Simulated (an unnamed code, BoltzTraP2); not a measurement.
# Carriers in NaCl

How do electrons and holes move in NaCl? Find the band edges, their curvature and the transport coefficients against doping.

Method: DFT PBE, scalar-relativistic, plane waves, PAW, in the unnamed code.

The database entry behind the starting cell differs from later determinations by our own check (an axis about 0.4 % short against later determinations), so it need not match the best structure at ambient conditions.

### Step 1. Set-up

Symmetry: Fm-3m, No. 225, cubic system. Conventional cell: a = 5.620 Å, b = 5.620 Å, c = 5.620 Å, α = 90.00°, β = 90.00°, γ = 90.00°. Nearest to Na lie 6 Cl at 2.81 Å. Cl has 6 Na at 2.81 Å nearest. Farther neighbours and most contacts between anions are not listed.

### Step 2. A first look on a coarse mesh

A coarse mesh with broad smearing shows cheaply whether there is a gap and how far the cell is from rest. The later settings follow from it.

File input.yaml:

```yaml
crystal:
  lattice:
    - [0.0, 2.81, 2.81]
    - [2.81, 0.0, 2.81]
    - [2.81, 2.81, 0.0]
  atoms:
    - { symbol: Na, position: [0.0, 0.0, 0.0] }
    - { symbol: Cl, position: [0.5, 0.5, 0.5] }
kpoints:
  mp_grid: { grid: [6, 6, 6] }
hamiltonian:
  xc: pbe
scf:
  occupations: { method: gaussian, width: 0.05 }
output:
  forces: true
  stress: true
  eigenvalues: true
```

Started as:

```bash
dft run input.yaml --threads 4 --pin off --max-ram 9216MiB --backend cpu --events-out ev --progress --plain --runs-dir out
```

Numbers of over 12 decimals in the logs are rounded to 6 here.

Log:

```text
Engine: dft, aarch64-unknown-linux-gnu
Pseudopotentials: kind: paw
Pseudopotential: Na, paw, valence charge 9, recommended cutoff 420 eV (normal), Na.paw
Pseudopotential: Cl, paw, valence charge 7, recommended cutoff 420 eV (normal), Cl.paw
Functional definition: PBE
  parameter kappa = 0.804
  parameter beta = 0.066725
  exchange = pbe_x(kappa = kappa, mu = beta*pi^2/3)
  correlation = pbe_c(beta = beta)
Crystal: 2 atoms, lattice volume = 44.376 Å³
Basis set: ecut = 420 eV, 893 PW (Γ), exchange–correlation on 54×54×54 points (8 copies of the dense FFT grid, shifted against one another)
Bands: 12, of which v1, the nominal top of the filled ones, is band 8 counted from 1 (7 counted from 0)
Symmetry: 48 space group operations
Space group: Fm-3m (ITA 225), of the structure as read, at distance tolerance 3.5e-5 Å
k-points: 16 of 216
Non-local potential: Na, projectors of the file, l = 0: 3, l = 1: 2, l = 2: 1
Non-local potential: Cl, projectors of the file, l = 0: 2, l = 1: 2, l = 2: 2
PAW form: soft (Blöchl's): semilocal exchange-correlation on the pseudo side does not see the compensation charge
PAW one-centre angular grid: Na, 110 points (default); XC on 64 Gauss nodes
PAW one-centre angular grid: Cl, 110 points (default); XC on 64 Gauss nodes
Initial density: superposition of atomic densities (neutral atoms: chi_scale 0, normalization atom), corrected by the library's trained network
Initial wavefunctions: pseudopotential atomic-orbital guess
Functional: x = pbe(κ = 0.804, μ = 0.219515), c = pbe(β = 0.066725)
SCF iter   1: F=—  HF=-2569.549359 eV  |F-HF|=—  |Δ(HF+E_count)|=         —  Δρ=9.92e-4  dr2=5.98e-4  ethr=1.77e-3  ⟨swp⟩=5.8  Hψ=1132  notcnv=0
preconditioner: auto → none  [insulator: Δε(μ)=5.147 eV  Ē_g=20.974 eV  σ=0.050 eV  W_gap=1.00  n_scr=14 (ndim 8)  ℏωp=20.9 eV  f_vac=0.032  D(μ)=0.00/eV (n_scr^D=0)  ε∞_Penn≈2.0]
SCF iter   2: F=—  HF=-2569.549519 eV  |F-HF|=—  |Δ(HF+E_count)|=   1.61e-4  Δρ=1.10e-3  dr2=8.00e-4  ethr=3.74e-6  ⟨swp⟩=2.0  Hψ=432  notcnv=0
SCF iter   3: F=—  HF=-2569.549304 eV  |F-HF|=—  |Δ(HF+E_count)|=   2.16e-4  Δρ=5.46e-4  dr2=2.04e-4  ethr=3.74e-6  ⟨swp⟩=2.0  Hψ=229  notcnv=0
SCF iter   4: F=—  HF=-2569.549242 eV  |F-HF|=—  |Δ(HF+E_count)|=   6.16e-5  Δρ=2.14e-4  dr2=3.23e-5  ethr=1.28e-6  ⟨swp⟩=2.0  Hψ=218  notcnv=0
SCF iter   5: F=—  HF=-2569.549270 eV  |F-HF|=—  |Δ(HF+E_count)|=   2.79e-5  Δρ=4.63e-5  dr2=1.43e-6  ethr=2.02e-7  ⟨swp⟩=2.0  Hψ=249  notcnv=0
SCF iter   6: F=—  HF=-2569.549270 eV  |F-HF|=—  |Δ(HF+E_count)|=   2.98e-7  Δρ=2.44e-5  dr2=4.13e-7  ethr=8.95e-9  ⟨swp⟩=1.3  Hψ=212  notcnv=0
SCF iter   7: F=-2569.549269 eV  HF=-2569.549269 eV  |F-HF|=1.96e-8  |Δ(HF+E_count)|=   1.29e-7  Δρ=6.43e-6  dr2=2.66e-8  ethr=6.25e-10  ⟨swp⟩=2.9  Hψ=655  notcnv=0
SCF 1 converged in 7 iterations: F = -2569.549269 eV  dr2 = 2.66e-8
  greatest PAW one-centre occupation: 0.999 electrons in one spin orbital (limit 2), on the Na atom at site 0 (counted from 0), in its partial waves of l = 0
SCF converged after 7 iterations
Free energy (F): -2569.549269 eV
Harris-Foulkes:  -2569.549269 eV  (|F-HF|=1.96e-8)
Internal energy: -2569.549269 eV  (E = F + TS)
E sigma→0 (E₀):  -2569.549269 eV
Fermi energy:    3.761214 eV
--- Per-component energies (eV) ---
  E_band       = -233.296906
  E_kinetic    = 283.216929
  E_local      = -1524.497309  (includes V_loc(G=0)·N_el)
  E_nonlocal   = 143.599254
  E_hartree    = 537.303142
  E_xc         = -147.141279
  E_vxc        = -173.452636  (∫ρ·V_xc dr)
  E_paw        = -922.544916  (= ΣΔE_a)
  E_vpaw       = -36.772531  (= ΣTr[D̂ρ^β])
  E_aug_tail   = 0.000067  (compensation charges beyond the density's cutoff)
  E_ewald      = -939.485157
  E_smearing   = -0.000000  (= −TS)
  E_closure    = -0.000000  (closes the sum)
  Σ components = -2569.549269   (vs F -2569.549269, Δ=0.00e0)
--- Forces (eV/Å), atoms counted from 1 ---
  atom   1  Na    -0.00000000     0.00000000    -0.00000000
  atom   2  Cl     0.00000000    -0.00000000     0.00000000
  max |Σ_I F_I| component: 4.22e-30 eV/Å
--- Stress (GPa, compression-positive) ---
        1.044565       0.000000       0.000000
        0.000000       1.044565       0.000000
        0.000000      -0.000000       1.044565
  P = ⅓ Tr σ = 1.0446 GPa (10.446 kbar)
--- Band table (eV; the first three rows and the last of 16) ---
  k-point 0: bands = [... 4 lower, -11.4937, 1.1865, 1.1865, 1.1865, 6.3354, 12.2296, 12.2296, 12.2296]
  k-point 1: bands = [... 4 lower, -11.4112, 0.5772, 1.1161, 1.1161, 7.1537, 11.4754, 12.5108, 12.5108]
  k-point 2: bands = [... 4 lower, -11.2391, -0.3668, 0.9820, 0.9820, 8.2612, 11.2982, 12.3256, 12.3256]
  k-point 15: bands = [... 4 lower, -11.0873, -0.2711, 0.2614, 0.4603, 9.5845, 10.0589, 11.7200, 13.2577]
```

Wall time 0.3 s (4 threads of Arm Neoverse V2, shared host); peak memory 0.26 GiB; 0.77 s of CPU time.

Numbers from this step:

```yaml
free_energy: -2569.5493 eV
pressure: 1.045 GPa
energy_per_atom: -1284.7746 eV
volume_per_atom: 22.19 Å³
vbm_k: 0, 0, 0
cbm_k: 0, 0, 0
gap_on_the_ground_state_mesh: 5.149 eV
direct_gap_on_the_ground_state_mesh: 5.149 eV
```

The cell starts compressed (1.0 GPa), and the mesh shows a gap of 5.15 eV.

### Step 3. Run at the given cell

The cell keeps its given size, so that the results do not carry the functional's error in volume. Symmetry or small forces leave the ions in place.

input.yaml, the sections that differ from step 2:

```yaml
kpoints:
  mp_grid: { grid: [8, 8, 8] }
scf:
  occupations: { method: gaussian, width: 0.02 }
output:
  forces: true
  stress: true
  eigenvalues: true
  populations: true
# crystal, hamiltonian: as in step 2
```

Log:

```text
[...]
Crystal: 2 atoms, lattice volume = 44.376 Å³
Basis set: ecut = 420 eV, 893 PW (Γ), exchange–correlation on 54×54×54 points (8 copies of the dense FFT grid, shifted against one another)
Bands: 12, of which v1, the nominal top of the filled ones, is band 8 counted from 1 (7 counted from 0)
Symmetry: 48 space group operations
[...]
k-points: 29 of 512
[...]
SCF iter   1: F=—  HF=-2569.549421 eV  |F-HF|=—  |Δ(HF+E_count)|=         —  Δρ=9.60e-4  dr2=5.72e-4  ethr=1.77e-3  ⟨swp⟩=6.0  Hψ=2055  notcnv=0
[...]
SCF iter   7: F=-2569.549294 eV  HF=-2569.549294 eV  |F-HF|=3.32e-8  |Δ(HF+E_count)|=   8.13e-8  Δρ=8.07e-6  dr2=4.55e-8  ethr=6.25e-10  ⟨swp⟩=4.0  Hψ=1032  notcnv=0
SCF 1 converged in 7 iterations: F = -2569.549294 eV  dr2 = 4.55e-8
[...]
SCF converged after 7 iterations
Free energy (F): -2569.549294 eV
[...]
Internal energy: -2569.549294 eV  (E = F + TS)
E sigma→0 (E₀):  -2569.549294 eV
Fermi energy:    3.760995 eV
[...]
--- Stress (GPa, compression-positive) ---
        1.044113       0.000000       0.000000
        0.000000       1.044113       0.000000
        0.000000       0.000000       1.044113
  P = ⅓ Tr σ = 1.0441 GPa (10.441 kbar)
--- Band table (eV; the first three rows and the last of 29) ---
  k-point 0: bands = [... 4 lower, -11.4937, 1.1865, 1.1865, 1.1865, 6.3354, 12.2296, 12.2296, 12.2296]
  k-point 1: bands = [... 4 lower, -11.4457, 0.8126, 1.1450, 1.1450, 6.8351, 11.7129, 12.4212, 12.4212]
  k-point 2: bands = [... 4 lower, -11.3264, 0.0741, 1.0480, 1.0480, 7.8096, 11.1869, 12.5117, 12.5117]
  k-point 28: bands = [... 4 lower, -11.0830, -0.0193, -0.0193, 0.4215, 10.0275, 10.8855, 10.8855, 12.5501]
--- Löwdin populations: 2 sites ---
  site symbol       q [e]
     0     Na      8.3003
     1     Cl      7.6634
  spilling = 0.002270 (of n_electrons = 16.000000)
```

It took 0.45 s on 4 threads; peak memory 0.29 GiB; 1.3 s of CPU time.

Numbers from this step:

```yaml
pressure: 1.044 GPa
```

At this level the gap is 5.15 eV on the k-mesh of the self-consistent run, which can miss the band edges.

### Step 4. Bands over the whole zone

Transport needs the bands over the whole zone. They are solved at fixed density on 20×20×20 points, with empty bands.

input.yaml, the sections that differ from step 3:

```yaml
kpoints:
  mp_grid: { grid: [8, 8, 8] }
  band_path:
    path:
      - [[0.0, 0.0, 0.0], [0.5, 0.0, 0.5], [0.625, 0.25, 0.625]]
      - [[0.375, 0.375, 0.75], [0.0, 0.0, 0.0], [0.5, 0.5, 0.5], [0.5, 0.25, 0.75], [0.5, 0.0, 0.5]]
    npoints: 8
scf:
  occupations: { method: gaussian, width: 0.01 }
  n_extra_bands: 8
output:
  eigenvalues: true
  boltztrap: { nscf_kmesh: [20, 20, 20] }
checkpoint:
  read: start.run
  write: ck
  compress: false
  write_wavefunctions: false
  write_every: 100000
# crystal, hamiltonian: as in step 3
```

Log:

```text
Warning: checkpoint.read: basis.xc_grid differs: saved 2, current 1 (points along each axis for each point of the dense box; where the key is left out runs that use forces, runs that use the stress, dielectric runs by a finite field, finite-displacement phonons, runs of phonons.displacement_patterns under a GGA or a meta-GGA, phonons by method: dfpt, dielectric runs by the response, runs on support functions, runs on [...]
[...]
Crystal: 2 atoms, lattice volume = 44.376 Å³
Basis set: ecut = 420 eV, 893 PW (Γ)
Bands: 16, of which v1, the nominal top of the filled ones, is band 8 counted from 1 (7 counted from 0)
Symmetry: 48 space group operations
[...]
k-points: 29 of 512
[...]
iter 1 solved again at ethr=3.34e-6 eV; its pass at ethr=3.10e-3 eV (dr2=5.35e-4 eV) is discarded
SCF iter   1: F=—  HF=-2569.549268 eV  |F-HF|=—  |Δ(HF+E_count)|=         —  Δρ=7.50e-6  dr2=1.63e-8  ethr=3.34e-6  ⟨swp⟩=3.5  Hψ=3757  notcnv=0
eigensolver tolerance schedule: the retry pair's looser diagonalisation over-reported the residual by 32781.36 of it (diagonalisation noise at an unbounded share of the residual, at the tolerance the schedule requests for it); recorded, not acted on — ethr = c·dr2/N_el stays at c = 1.0e-1
[...]
SCF iter   2: F=—  HF=-2569.549272 eV  |F-HF|=—  |Δ(HF+E_count)|=   4.68e-6  Δρ=2.96e-6  dr2=4.62e-9  ethr=1.02e-10  ⟨swp⟩=4.2  Hψ=1498  notcnv=0
SCF iter   3: F=-2569.549272 eV  HF=-2569.549272 eV  |F-HF|=1.61e-10  |Δ(HF+E_count)|=   1.07e-9  Δρ=1.43e-6  dr2=7.90e-10  ethr=2.89e-11  ⟨swp⟩=1.0  Hψ=1160  notcnv=0
SCF 1 converged in 3 iterations: F = -2569.549272 eV  dr2 = 7.90e-10
[...]
NSCF: frozen V_eff on 50 k-points
[...]
SCF converged after 3 iterations
Free energy (F): -2569.549272 eV
[...]
Internal energy: -2569.549272 eV  (E = F + TS)
E sigma→0 (E₀):  -2569.549272 eV
Fermi energy:    3.760876 eV
[...]
--- Band table (eV; the first three rows and the last of 29) ---
  k-point 0: bands = [... 4 lower, -11.4939, 1.1864, 1.1864, 1.1864, 6.3353, 12.2295, 12.2295, 12.2295, ... 4 higher]
  k-point 1: bands = [... 4 lower, -11.4458, 0.8125, 1.1449, 1.1449, 6.8351, 11.7129, 12.4212, 12.4212, ... 4 higher]
  k-point 2: bands = [... 4 lower, -11.3266, 0.0740, 1.0479, 1.0479, 7.8095, 11.1868, 12.5118, 12.5118, ... 4 higher]
  k-point 28: bands = [... 4 lower, -11.0832, -0.0194, -0.0194, 0.4214, 10.0276, 10.8854, 10.8854, 12.5502, ... 4 higher]
```

Wall time 1.7 s (4 threads); peak memory 0.32 GiB; 6 s of CPU time.

The electronic bands at the labelled points (eV, zero at the Fermi level of the run; v1 is the highest filled band, c1 the lowest empty one):

```
    point     v3     v2     v1    c1    c2
        Γ  -2.57  -2.57  -2.57  2.57  8.47
  halfway  -3.65  -2.90  -2.90  4.55  6.51
        X  -4.26  -3.18  -3.18  4.97  5.46
  halfway  -4.19  -3.35  -3.15  5.21  5.74
        U  -4.00  -3.71  -3.08  5.66  6.46
jump to K  -4.00  -3.71  -3.08  5.66  6.46
  halfway  -3.81  -3.05  -2.73  4.74  7.09
        Γ  -2.57  -2.57  -2.57  2.57  8.47
  halfway  -3.69  -2.71  -2.71  4.05  7.43
        L  -4.53  -2.84  -2.84  4.70  8.14
  halfway  -4.25  -3.35  -2.99  5.76  6.97
        W  -3.78  -3.78  -3.34  6.27  7.12
  halfway  -4.13  -3.37  -3.26  5.49  5.96
        X  -4.26  -3.18  -3.18  4.97  5.46
```

The electronic bands as a text plot (rows in eV, shown from -4.5 to 5.5 only):

```
    5.3 |         +  + ++     ++                     +        ++
    4.8 |       ++ ++++         +               +++++           +
    4.4 |     ++                             +++
    4.0 |    +                   ++         +
    3.6 |                                  +
    3.2 |  ++                      ++    ++
    2.8 |++                          ++++
    2.3 |
    1.9 |
    1.5 |
    1.1 |
    0.7 |
    0.3 |
   -0.2 |
   -0.6 |
   -1.0 |
   -1.4 |
   -1.8 |
   -2.2 |
   -2.7 |*****                **********************
   -3.1 |  ** ****************  *  **    **       *******    ****
   -3.5 |    ***       ***  **** **        **         *********
   -3.9 |       **       ********            **         *****
   -4.3 |         *******                      *********     ****
         Γ           X  U|K            Γ         L        W     X
```

The path shows a direct gap of 5.15 eV (valence top at Γ, conduction bottom at Γ).

### Step 5. Effective masses

Central differences along 13 directions give the curvature at each extremum. Two step lengths are used, which the caption names.

input.yaml, the sections that differ from step 4:

```yaml
kpoints:
  mp_grid: { grid: [8, 8, 8] }
output:
  eigenvalues: true
  eigenstates:
    kpoints:
      - [0.0, 0.0, 0.0]
      - [0.0, 0.003577803, 0.003577803]
      - [0.003577803, 0.0, 0.003577803]
      - [0.003577803, 0.003577803, 0.0]
      - [0.002529889, 0.002529889, 0.005059778]
      - [-0.002529889, 0.002529889, 0.0]
      - [0.002529889, 0.005059778, 0.002529889]
      - [-0.002529889, 0.0, 0.002529889]
      [... 98 more points cut here ...]
# crystal, hamiltonian, scf, checkpoint: as in step 4
```

Log:

```text
[...]
Crystal: 2 atoms, lattice volume = 44.376 Å³
Basis set: ecut = 420 eV, 893 PW (Γ)
Bands: 16, of which v1, the nominal top of the filled ones, is band 8 counted from 1 (7 counted from 0)
Symmetry: 48 space group operations
[...]
k-points: 29 of 512
[...]
SCF iter   3: F=-2569.549272 eV  HF=-2569.549272 eV  |F-HF|=1.61e-10  |Δ(HF+E_count)|=   1.07e-9  Δρ=1.43e-6  dr2=7.90e-10  ethr=2.89e-11  ⟨swp⟩=1.0  Hψ=1160  notcnv=0
SCF 1 converged in 3 iterations: F = -2569.549272 eV  dr2 = 7.90e-10
[...]
SCF converged after 3 iterations
Free energy (F): -2569.549272 eV
[...]
Internal energy: -2569.549272 eV  (E = F + TS)
E sigma→0 (E₀):  -2569.549272 eV
Fermi energy:    3.760876 eV
[...]
--- Band table (eV; the first three rows and the last of 29) ---
  k-point 0: bands = [... 4 lower, -11.4939, 1.1864, 1.1864, 1.1864, 6.3353, 12.2295, 12.2295, 12.2295, ... 4 higher]
  k-point 1: bands = [... 4 lower, -11.4458, 0.8125, 1.1449, 1.1449, 6.8351, 11.7129, 12.4212, 12.4212, ... 4 higher]
  k-point 2: bands = [... 4 lower, -11.3266, 0.0740, 1.0479, 1.0479, 7.8095, 11.1868, 12.5118, 12.5118, ... 4 higher]
  k-point 28: bands = [... 4 lower, -11.0832, -0.0194, -0.0194, 0.4214, 10.0276, 10.8854, 10.8854, 12.5502, ... 4 higher]
```

Run time: 0.93 s. Hardware: 4 threads; peak memory 0.27 GiB; 3.1 s of CPU time.

Numbers from this step:

```yaml
gap: 5.149 eV
least_direct_gap_at_the_extrema: 5.149 eV
```

Principal masses from central differences at 0.008 and 0.03 1/Å; none where several bands meet, where no mass tensor could be fitted or where the gap at the point is too small for a parabola. Band extrema:

```
      band  point  k1  k2  k3  valleys in the zone  degeneracy  E - E_VBM (eV)  direct gap there (eV)  m1 (m_e)  m2 (m_e)  m3 (m_e)  DOS mass of one valley (m_e)  conductivity mass (m_e)  non-parabolicity (1/eV)
conduction      Γ   0   0   0                    1           1           5.149                  5.149     0.398     0.398     0.398                         0.398                    0.398                        -
   valence      Γ   0   0   0                    1           3               0                  5.149         -         -         -                             -                        -                        -
```

Cartesian directions of the cell. Directional masses, by row:

```
      band  point  branch from the edge  offset from the edge (eV)  m along 100 (m_e)  m along 010 (m_e)  m along 001 (m_e)  m along 110 (m_e)  m along 101 (m_e)  m along 011 (m_e)  m along 111 (m_e)
conduction      Γ                     1                          0              0.398              0.398              0.398              0.398              0.398              0.398              0.398
   valence      Γ                     1                          0                2.8                2.8                2.8                8.5                8.5                8.5               5.06
   valence      Γ                     2                          0                2.8                2.8                2.8               2.79               2.79               2.79               5.06
   valence      Γ                     3                          0              0.631              0.631              0.631              0.547              0.547              0.547              0.524
```

The band alignment (eV, zero at the valence-band maximum):

|  | energy (eV) |
| --- | --- |
| conduction Γ | 5.15 |
| valence Γ | 0.00 |
| valence Γ | 0.00 |
| valence Γ | 0.00 |

The refined gap is 5.149 eV, within a few meV of the value on the ground-state mesh. The valence top is threefold here, which spin–orbit coupling would split.

[end of part 1 of 3]

[Launcher and loader lines and one remark on files are left out of these logs.]

[Logs are printed without paths, hosts, clocks, repeated set-up lines and the standing remarks that a program may print on its own settings, such as how far it seeks lower states.]

[Hosts, paths, dates, database ids (printed as entryN), source tags and the programs' standing remarks are cut or masked in the printed files.]
